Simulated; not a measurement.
# Collinear magnetic orders of CrPdO2

Wanted: the moments of CrPdO2 and the energy of each order that was tried.

Program: an electronic-structure code. Level of theory: PBEsol with U = 3.5 eV on Cr d; plane-wave spin-polarised DFT, collinear, PAW, self-consistent single point; PAW set soft_1. Results are calculated unless marked as measured.

**Measured values to reproduce.**

For PdCrO2, delafossite (NaCl-flux-grown single crystal, zero field, 2 K), “Magnetic structure of the conductive triangular-lattice antiferromagnet PdCrO2” (2014, arxiv:1403.2804) gives, by single-crystal neutron diffraction, magnetic refinement: moment (ordered moment per Cr, 120-degree structure models (3) and (4)) 2.2 μB [model-dependent refined moment; no uncertainty given; coplanar and non-coplanar models …].

### Step 1. The structure

The structure is trigonal, space group R-3m (No. 166). Conventional cell: a = 2.944 Å, b = 2.944 Å, c = 18.058 Å, α = 90.00°, β = 90.00°, γ = 120.00°. Nearest to Cr lie 6 O at 1.97 Å. Nearest to Pd lie 2 O at 2.01 Å. O has 3 Cr at 1.97 Å and 1 Pd at 2.01 Å nearest. Farther neighbours and most contacts between anions are not listed.

Coordinates:

```cif
data_structure
_symmetry_space_group_name_H-M 'P 1'
_symmetry_Int_Tables_number 1
_cell_length_a 6.2548
_cell_length_b 6.2548
_cell_length_c 6.2548
_cell_angle_alpha 27.224
_cell_angle_beta 27.224
_cell_angle_gamma 27.224
_cell_volume 45.18
loop_
_atom_site_label
_atom_site_type_symbol
_atom_site_fract_x
_atom_site_fract_y
_atom_site_fract_z
_atom_site_occupancy
Cr1 Cr 0.50000 0.50000 0.50000 1
Pd2 Pd 0.00000 0.00000 0.00000 1
O3 O 0.88867 0.88867 0.88867 1
O4 O 0.11133 0.11133 0.11133 1
```

### Step 2. Start 1: ferro +

The first start has every moment pointing the same way.

input.yaml

```yaml
crystal:
  lattice:
    - [1.4720562901, 0.8498920953, 6.0193976397]
    - [-1.4720562901, 0.8498920953, 6.0193976397]
    - [0.0, -1.6997841907, 6.0193976397]
  atoms:
    - { symbol: Cr, position: [0.5, 0.5, 0.5], spin: 3.0 }
    - { symbol: Pd, position: [0.0, 0.0, 0.0] }
    - { symbol: O, position: [0.88867409, 0.88867409, 0.88867409] }
    - { symbol: O, position: [0.11132591, 0.11132591, 0.11132591] }
magnetization:
  spin_polarized: true
kpoints:
  mp_grid: { grid: [10, 10, 10] }
hamiltonian:
  xc: pbesol
  hubbard:
    sites: [{ species: Cr, l: d, u_eff: 3.5 }]
    projectors: ortho-atomic
  pseudopotentials: { kind: paw, paw: { folder: soft_1 }, xc_functional: pbe }
scf:
  occupations: { method: fermi_dirac, width: 0.05 }
checkpoint:
  write: ground.run
  compress: false
  write_wavefunctions: false
  write_every: 100000
```

Started as:

```sh
$ dft run input.yaml --threads 4 --pin off --max-ram 8192MiB --backend cpu --events-out ev --progress --plain --runs-dir out
```

Numbers of over 12 decimals in the logs are rounded to 6 here.

The log of the run:

```text
basis.fft_grid_basis auto: the FFT boxes are laid along the combinations [[1, 0, -1], [0, 1, -1], [0, 0, 1]] of the cell's own vectors, 2.944, 2.944 and 6.255 Å long. The dense box has 20×20×45 points. Along the cell's own vectors, as sized, it would have 45×45×45, 5.06 times as many. Of the 12 symmetry operations that the crystal satisfies within crystal.symmetry.tolerance (time reversal apart; of a slab, those that [...]
Engine: dft, x86_64-unknown-linux-gnu
Pseudopotentials: kind: paw
Pseudopotential: Cr, paw, valence charge 14, recommended cutoff 420 eV (normal), soft_1/Cr.paw
Pseudopotential: Pd, paw, valence charge 18, recommended cutoff 420 eV (normal), soft_1/Pd.paw
Pseudopotential: O, paw, valence charge 6, recommended cutoff 420 eV (normal), soft_1/O.paw
Functional definition: PBEsol
  exchange = pbesol_x
  correlation = pbesol_c
Crystal: 4 atoms, lattice volume = 45.185 Å³
Basis set: ecut = 420 eV, 885 PW (Γ), FFT grids on a1−a3, a2−a3, a3
Bands: 29, of which v1, the nominal top of the filled ones, is band 22 counted from 1 (21 counted from 0)
Symmetry: 12 space group operations
Space group: R-3m (ITA 166), of the structure as read, at distance tolerance 3.6e-5 Å
Magnetic group: BNS 166.97 (UNI 1327), of the structure as read, at distance tolerance 3.6e-5 Å
k-points: 116 of 1000
Non-local potential: Cr, projectors of the file, l = 0: 3, l = 1: 2, l = 2: 3, l = 3: 1
Non-local potential: Pd, projectors of the file, l = 0: 2, l = 1: 2, l = 2: 2, l = 3: 1
Non-local potential: O, projectors of the file, l = 0: 2, l = 1: 2, l = 2: 1
PAW form: soft (Blöchl's): semilocal exchange-correlation on the pseudo side does not see the compensation charge
PAW frozen core: Cr, regenerated for the run's functional, and the local potential with it (the file was generated under x = pbe(κ = 0.804, μ = 0.219515), c = pbe(β = 0.066725))
PAW frozen core: Pd, regenerated for the run's functional, and the local potential with it (the file was generated under x = pbe(κ = 0.804, μ = 0.219515), c = pbe(β = 0.066725))
PAW frozen core: O, regenerated for the run's functional, and the local potential with it (the file was generated under x = pbe(κ = 0.804, μ = 0.219515), c = pbe(β = 0.066725))
PAW one-centre angular grid: Cr, 590 points (default); XC on 64 Gauss nodes
PAW one-centre angular grid: Pd, 590 points (default); XC on 64 Gauss nodes
PAW one-centre angular grid: O, 110 points (default); XC on 64 Gauss nodes
Initial density: superposition of atomic densities (chi_scale 0.1, normalization cell, long waves kept (reshape's long-wave potential 0.22 eV rms))
Starting moments: Σ|m| = 3 μB on 1 of 4 sites
Initial wavefunctions: pseudopotential atomic-orbital guess
Functional: x = pbesol(κ = 0.804, μ = 0.123457), c = pbesol(β = 0.046)
SCF iter   1: F=—  HF=-11375.780398 eV  |F-HF|=—  |Δ(HF+E_count)|=         —  Δρ=8.43e-2 (↑8.43e-2 ↓6.46e-2)  dr2=1.47e1  dr2_m=3.37e-1  M=3.289 μB ∫|m|=3.787 μB  β_m=1.00  ethr=3.10e-3  ⟨swp⟩=5.5  Hψ=24695  notcnv=0
preconditioner: auto → Kerker (q_TF=auto, 2.716 Å⁻¹)  [metal: Δε(μ)=0.026 eV  Ē_g=10.579 eV  σ=0.050 eV  W_gap=0.13  n_scr=16 (ndim 8)  ℏωp=29.2 eV  f_vac=0.000  D(μ)=1.78/eV (n_scr^D=16)]
spin=Collinear: Kerker preconditioning applied to the charge; magnetization (m = ρ↑ − ρ↓) channel mixes plain (no charge-response kernel on spin).
SCF iter   2: F=—  HF=-11375.226960 eV  |F-HF|=—  |Δ(HF+E_count)|=   5.53e-1  Δρ=4.81e-2 (↑4.81e-2 ↓2.87e-2)  dr2=1.14e0  dr2_m=2.06e-1  M=2.863 μB ∫|m|=3.492 μB  β_m=0.30  ethr=3.10e-3  ⟨swp⟩=2.6  Hψ=13788  notcnv=0  defer=179
SCF iter   3: F=—  HF=-11375.462007 eV  |F-HF|=—  |Δ(HF+E_count)|=   2.35e-1  Δρ=3.18e-2 (↑3.18e-2 ↓1.93e-2)  dr2=4.38e-1  dr2_m=9.82e-2  M=2.862 μB ∫|m|=3.463 μB  β_m=0.30  ethr=2.60e-3  ⟨swp⟩=2.0  Hψ=9827  notcnv=0  defer=256
SCF iter   4: F=—  HF=-11375.587306 eV  |F-HF|=—  |Δ(HF+E_count)|=   1.25e-1  Δρ=1.19e-2 (↑1.19e-2 ↓1.10e-2)  dr2=4.43e-2  dr2_m=3.47e-2  M=2.862 μB ∫|m|=3.454 μB  β_m=1.00  ethr=9.95e-4  ⟨swp⟩=2.5  Hψ=11469  notcnv=0  defer=268
SCF iter   5: F=—  HF=-11375.694908 eV  |F-HF|=—  |Δ(HF+E_count)|=   1.08e-1  Δρ=7.76e-3 (↑7.76e-3 ↓2.92e-3)  dr2=3.92e-2  dr2_m=4.18e-3  M=2.849 μB ∫|m|=3.396 μB  β_m=0.30  ethr=1.01e-4  ⟨swp⟩=2.0  Hψ=14587  notcnv=0  defer=297
SCF iter   6: F=—  HF=-11375.743288 eV  |F-HF|=—  |Δ(HF+E_count)|=   4.84e-2  Δρ=4.67e-3 (↑4.67e-3 ↓2.16e-3)  dr2=1.05e-2  dr2_m=2.54e-3  M=2.853 μB ∫|m|=3.376 μB  β_m=0.30  ethr=8.91e-5  ⟨swp⟩=2.1  Hψ=8740  notcnv=0  defer=297
Mixer restart at iter 6: flushing history
spin-set hold released at iteration 6 (site moments contracting): the magnetisation degrees of freedom join the quasi-Newton model from the next iteration; the mixer history was flushed
SCF iter   7: F=—  HF=-11375.772184 eV  |F-HF|=—  |Δ(HF+E_count)|=   2.89e-2  Δρ=3.86e-3 (↑3.86e-3 ↓1.87e-3)  dr2=5.14e-3  dr2_m=2.41e-3  M=2.855 μB ∫|m|=3.355 μB  β_m=0.65  ethr=2.38e-5  ⟨swp⟩=1.5  Hψ=6771  notcnv=0  defer=297
SCF iter   8: F=—  HF=-11375.810766 eV  |F-HF|=—  |Δ(HF+E_count)|=   3.86e-2  Δρ=2.07e-3 (↑2.07e-3 ↓1.28e-3)  dr2=6.18e-4  dr2_m=1.11e-3  M=2.860 μB ∫|m|=3.271 μB  β_m=0.82  ethr=1.17e-5  ⟨swp⟩=2.2  Hψ=11309  notcnv=0  defer=297
SCF iter   9: F=—  HF=-11375.811627 eV  |F-HF|=—  |Δ(HF+E_count)|=   8.60e-4  Δρ=1.08e-3 (↑5.85e-4 ↓1.08e-3)  dr2=7.78e-4  dr2_m=8.42e-5  M=2.863 μB ∫|m|=3.251 μB  β_m=0.80  ethr=1.41e-6  ⟨swp⟩=2.0  Hψ=12889  notcnv=0  defer=297
SCF iter  10: F=—  HF=-11375.811564 eV  |F-HF|=—  |Δ(HF+E_count)|=   6.26e-5  Δρ=2.37e-4 (↑2.37e-4 ↓9.37e-5)  dr2=1.21e-5  dr2_m=8.73e-6  M=2.863 μB ∫|m|=3.242 μB  β_m=0.85  ethr=1.41e-6  ⟨swp⟩=2.0  Hψ=11373  notcnv=0  defer=297
SCF iter  11: F=—  HF=-11375.811565 eV  |F-HF|=—  |Δ(HF+E_count)|=   1.40e-6  Δρ=6.23e-5 (↑5.89e-5 ↓6.23e-5)  dr2=4.56e-6  dr2_m=4.28e-7  M=2.863 μB ∫|m|=3.240 μB  β_m=0.80  ethr=2.74e-8  ⟨swp⟩=2.0  Hψ=11265  notcnv=0  defer=297
SCF iter  12: F=—  HF=-11375.811565 eV  |F-HF|=—  |Δ(HF+E_count)|=   5.59e-7  Δρ=2.16e-5 (↑2.16e-5 ↓1.50e-5)  dr2=2.02e-7  dr2_m=7.62e-8  M=2.864 μB ∫|m|=3.240 μB  β_m=0.86  ethr=1.04e-8  ⟨swp⟩=2.0  Hψ=11088  notcnv=0  defer=297
SCF iter  13: F=-11375.811565 eV  HF=-11375.811565 eV  |F-HF|=2.18e-8  |Δ(HF+E_count)|=   7.57e-8  Δρ=7.70e-6 (↑7.70e-6 ↓5.84e-6)  dr2=3.96e-8  dr2_m=7.73e-9  M=2.864 μB ∫|m|=3.240 μB  ethr=2.27e-10  ⟨swp⟩=2.3  Hψ=12881  notcnv=0
SCF 1 converged in 13 iterations: F = -11375.811565 eV  dr2 = 3.96e-8
  greatest PAW one-centre occupation: 1.000 electrons in one spin orbital (limit 2), on the Cr atom at site 0 (counted from 0), in its partial waves of l = 0
SCF converged after 13 iterations
Magnetization: 2.8636 μB (23.4318 up, 20.5682 down)
Absolute magnetization: 3.2403 μB (∫|ρ↑−ρ↓|, with the PAW one-centre terms)
Spin contamination: 0.1620 ħ² per cell (⟨S²⟩ above its minimum at these occupations)
Per-site moments (μB) at R_I (Å): [(2.445220, 0.813365), (-0.064208, 0.829267), (-0.041544, 0.813365), (-0.041544, 0.813365)]
Free energy (F): -11375.811565 eV
Harris-Foulkes:  -11375.811565 eV  (|F-HF|=2.18e-8)
Internal energy: -11375.802567 eV  (E = F + TS)
E sigma→0 (E₀):  -11375.807066 eV
Entropy (-TS):   -0.008998 eV (-2.249 meV/atom)
Fermi energy:    13.363560 eV
--- Per-component energies (eV) ---
  E_band       = -441.702543
  E_kinetic    = 1081.673878
  E_local      = -4201.384857  (includes V_loc(G=0)·N_el)
  E_nonlocal   = 527.008369
  E_hartree    = 1718.667096
  E_xc         = -391.225646
  E_vxc        = -499.400071  (∫ρ·V_xc dr)
  E_hubbard    = 1.976942  (on-site DFT+U / exact-exchange correction)
  E_vhub       = -3.784925  (the Hubbard potential's part of the band-sum identity)
  E_paw        = -5251.225433  (= ΣΔE_a)
  E_vpaw       = -783.161179  (= ΣTr[D̂ρ^β])
  E_aug_tail   = 0.002756  (compensation charges beyond the density's cutoff)
  E_ewald      = -4861.828773
  E_core_change = 0.533101  (= ΣΔE_core)
  E_smearing   = -0.008998  (= −TS)
  E_closure    = 0.000000  (closes the sum)
  Σ components = -11375.811565   (vs F -11375.811565, Δ=0.00e0)
Occupation matrices written to <dir>
```

Wall time 4.3 s (4 threads of Intel Xeon Platinum 8488C (Sapphire Rapids), shared host); peak memory 0.59 GiB.

Reading the cycles: dr2 is the Hartree energy of the density residual (eV), the measure of convergence; HF is the Harris–Foulkes estimate of the energy, which meets the free energy F at convergence.

Site moment by atom:

```csv
atom,site moment (μB)
Cr1,2.45
Pd2,-0.06
O3,-0.04
O4,-0.04
```

The run ends ferromagnetic, with moments up to 2.45 μB.

### Step 3. Start 2: antiferro q=(0,1/2,1/2) +−

Wavevectors q are in fractions of the reciprocal vectors of the first cell as typed.

Now an order with opposed moments, at the same cutoff and smearing.

To compare like with like, the orbital state of the lowest run so far is carried over.

This order needs a doubled cell of 8 atoms.

input.yaml

```yaml
crystal:
  lattice:
    - [1.4720562901, 0.8498920953, 6.0193976397]
    - [-2.9441125802, 1.6997841906, 12.0387952794]
    - [-1.4720562901, -0.8498920954, 12.0387952794]
  atoms:
    - { symbol: Cr, position: [0.5, 0.0, 0.5], spin: 3.0 }
    - { symbol: Cr, position: [0.5, 0.5, 0.5], spin: -3.0 }
    - { symbol: Pd, position: [0.0, 0.0, 0.0] }
    - { symbol: Pd, position: [0.0, 0.5, 0.0] }
    - { symbol: O, position: [0.88867409, 0.0, 0.88867409] }
    - { symbol: O, position: [0.88867409, 0.5, 0.88867409] }
    - { symbol: O, position: [0.11132591, 0.0, 0.11132591] }
    - { symbol: O, position: [0.11132591, 0.5, 0.11132591] }
magnetization:
  spin_polarized: true
kpoints:
  mp_grid: { grid: [10, 5, 10] }
hamiltonian:
  xc: pbesol
  hubbard:
    occupation_matrices:
      a0_more:
        matrix:
          - [0.9806, 0.0, 0.0, 0.0, 0.0]
          - [0.0, 0.582, 0.0, 0.0, -0.2942]
          - [0.0, 0.0, 0.582, -0.2942, 0.0]
          - [0.0, 0.0, -0.2942, 0.7626, 0.0]
          - [0.0, -0.2942, 0.0, 0.0, 0.7626]
      a0_less:
        matrix:
          - [0.0799, 0.0, 0.0, 0.0, 0.0]
          - [0.0, 0.1858, 0.0, 0.0, 0.0763]
          - [0.0, 0.0, 0.1858, 0.0763, 0.0]
          - [0.0, 0.0, 0.0763, 0.1504, 0.0]
          - [0.0, 0.0763, 0.0, 0.0, 0.1504]
    sites:
      - { site: 0, l: d, u_eff: 3.5, starting_ns: [{ spin: up, occupation_matrix: a0_more }, { spin: down, occupation_matrix: a0_less }] }
      - { site: 1, l: d, u_eff: 3.5, starting_ns: [{ spin: up, occupation_matrix: a0_less }, { spin: down, occupation_matrix: a0_more }] }
    projectors: ortho-atomic
  pseudopotentials: { kind: paw, paw: { folder: soft_1 }, xc_functional: pbe }
scf:
  occupations: { method: fermi_dirac, width: 0.05 }
  lower_state_search: "off"
checkpoint:
  write: ground.run
  compress: false
  write_wavefunctions: false
  write_every: 100000
```

The log of the run:

```text
[...]
Crystal: 8 atoms, lattice volume = 90.370 Å³
Basis set: ecut = 420 eV, 1759 PW (Γ), FFT grids on a1, a2−a3, −2a1+a3
Bands: 57, of which v1, the nominal top of the filled ones, is band 44 counted from 1 (43 counted from 0)
Symmetry: 4 space group operations
[...]
k-points: 156 of 500
[...]
Starting moments: Σ|m| = 6 μB on 2 of 8 sites
Starting magnetic order: antiferromagnet; a translation exchanges its spin sublattices: spin-degenerate at every k-point
[...]
SCF iter   1: F=—  HF=-22752.416136 eV  |F-HF|=—  |Δ(HF+E_count)|=         —  Δρ=6.22e-2 (↑6.22e-2 ↓6.22e-2)  dr2=1.21e1  dr2_m=6.05e-1  M=0.000 μB ∫|m|=6.414 μB  β_m=1.00  ethr=3.10e-3  ⟨swp⟩=5.4  Hψ=28067  notcnv=0  defer=75
[...]
SCF iter  14: F=-22751.614651 eV  HF=-22751.614651 eV  |F-HF|=9.06e-9  |Δ(HF+E_count)|=   8.10e-8  Δρ=3.01e-6 (↑3.01e-6 ↓3.01e-6)  dr2=1.76e-8  dr2_m=3.00e-9  M=0.000 μB ∫|m|=6.258 μB  ethr=1.14e-10  ⟨swp⟩=1.0  Hψ=21973  notcnv=0
SCF 1 converged in 14 iterations: F = -22751.614651 eV  dr2 = 1.76e-8
[...]
SCF converged after 14 iterations
Magnetization: 0.0000 μB (44.0000 up, 44.0000 down)
Absolute magnetization: 6.2859 μB (∫|ρ↑−ρ↓|, with the PAW one-centre terms)
[...]
Per-site moments (μB) at R_I (Å): [(2.412200, 0.813365), (-2.412200, 0.813365), (-0.0045342, 0.829267), (0.0045342, 0.829267), (0.010406, 0.813365), (-0.010406, 0.813365), (0.010406, 0.813365), (-0.010406, 0.813365)]
Free energy (F): -22751.614651 eV
[...]
Internal energy: -22751.590577 eV  (E = F + TS)
E sigma→0 (E₀):  -22751.602614 eV
Entropy (-TS):   -0.024074 eV (-3.009 meV/atom)
Fermi energy:    13.371726 eV
[...]
--- Specified on-site occupations, and those of the state reported ---
  electrons in the specified blocks: 8.8442 specified, 8.8382 found
  site 1 (l=d) ↓: largest change of an orbital's occupation 0.0194; electrons 3.6698 specified, 3.6489 found; spectral distance 0.0137
  site 0 (l=d) ↑: largest change of an orbital's occupation 0.0194; electrons 3.6698 specified, 3.6489 found; spectral distance 0.0137
[...]
Occupation matrices written to <dir>
```

It took 9.7 s on 4 threads; peak memory 1.4 GiB.

Site moment by atom:

```csv
atom,site moment (μB)
Cr1,2.41
Cr2,-2.41
Pd3,0.00
Pd4,0.00
O5,0.01
O6,-0.01
O7,0.01
O8,-0.01
```

The run ends antiferromagnetic, with moments up to 2.41 μB, 1.06 meV an atom above the first run in free energy.

### Step 4. Order 3, typed as antiferro q=(1/2,1/2,1/2) +−

A self-consistent run from these starting moments shows which magnetic state they lead to.

The shells start from the occupation matrices of the lowest run so far, in the hope that the orders share one orbital state.

This order needs a doubled cell of 8 atoms.

This run holds the same structure in another cell (a 6.255 → 12.510 Å, b 12.510 → 12.158 Å, α 13.6 → 13.9°, β 23.8 → 13.6°, γ 27.2 → 13.6°).

input.yaml, the sections that differ from step 3:

```yaml
crystal:
  lattice:
    - [2.9441125802, 1.6997841906, 12.0387952794]
    - [0.0, 1.6997841906, 12.0387952794]
    - [1.4720562901, -0.8498920954, 12.0387952794]
  atoms:
    - { symbol: Cr, position: [0.75, 0.5, 0.5], spin: 3.0 }
    - { symbol: Cr, position: [0.25, 0.5, 0.5], spin: -3.0 }
    - { symbol: Pd, position: [0.0, 0.0, 0.0] }
    - { symbol: Pd, position: [0.5, 0.0, 0.0] }
    - { symbol: O, position: [0.555662955, 0.88867409, 0.88867409] }
    - { symbol: O, position: [0.055662955, 0.88867409, 0.88867409] }
    - { symbol: O, position: [0.944337045, 0.11132591, 0.11132591] }
    - { symbol: O, position: [0.444337045, 0.11132591, 0.11132591] }
kpoints:
  mp_grid: { grid: [5, 10, 10] }
# magnetization, hamiltonian, scf, checkpoint: as in step 3
```

The log of the run:

```text
[...]
Crystal: 8 atoms, lattice volume = 90.370 Å³
Basis set: ecut = 420 eV, 1757 PW (Γ), FFT grids on a1−a3, a2−a3, a3
Bands: 57, of which v1, the nominal top of the filled ones, is band 44 counted from 1 (43 counted from 0)
Symmetry: 12 space group operations
[...]
k-points: 58 of 500
[...]
Starting moments: Σ|m| = 6 μB on 2 of 8 sites
[...]
Free energy (F): -22751.618415 eV
[...]
Internal energy: -22751.595375 eV  (E = F + TS)
E sigma→0 (E₀):  -22751.606895 eV
Entropy (-TS):   -0.023040 eV (-2.880 meV/atom)
Fermi energy:    13.345760 eV
[...]
--- Specified on-site occupations, and those of the state reported ---
  electrons in the specified blocks: 8.8442 specified, 8.8389 found
[...]
Occupation matrices written to <dir>
[key lines of the parts left out:]
SCF converged after 19 iterations
Magnetization: 0.0000 μB (44.0000 up, 44.0000 down)
```

Elapsed: 5.4 s, on 4 threads; peak memory 0.81 GiB.

Site moment by atom:

```csv
atom,site moment (μB)
Cr1,2.44
Cr2,-2.44
Pd3,0.00
Pd4,0.00
O5,0.05
O6,-0.05
O7,0.05
O8,-0.05
```

The run ends antiferromagnetic, with moments up to 2.44 μB, 0.589 meV an atom above the first run in free energy.

(Continued in part 2 of 2.)

[Logs and program files are shortened in this print: banners, set-up blocks, solver, clock and traceback lines can be left out without a mark of their own.]

[Logs are printed without paths, hosts, clocks, repeated set-up lines and the standing remarks that a program may print on its own settings, such as how far it seeks lower states.]

[Hosts, paths, dates, database ids (printed as entryN), source tags and the programs' standing remarks are cut or masked in the printed files.]

[Where a cell is said to come from a database of computed structures, the database is the Materials Project.]
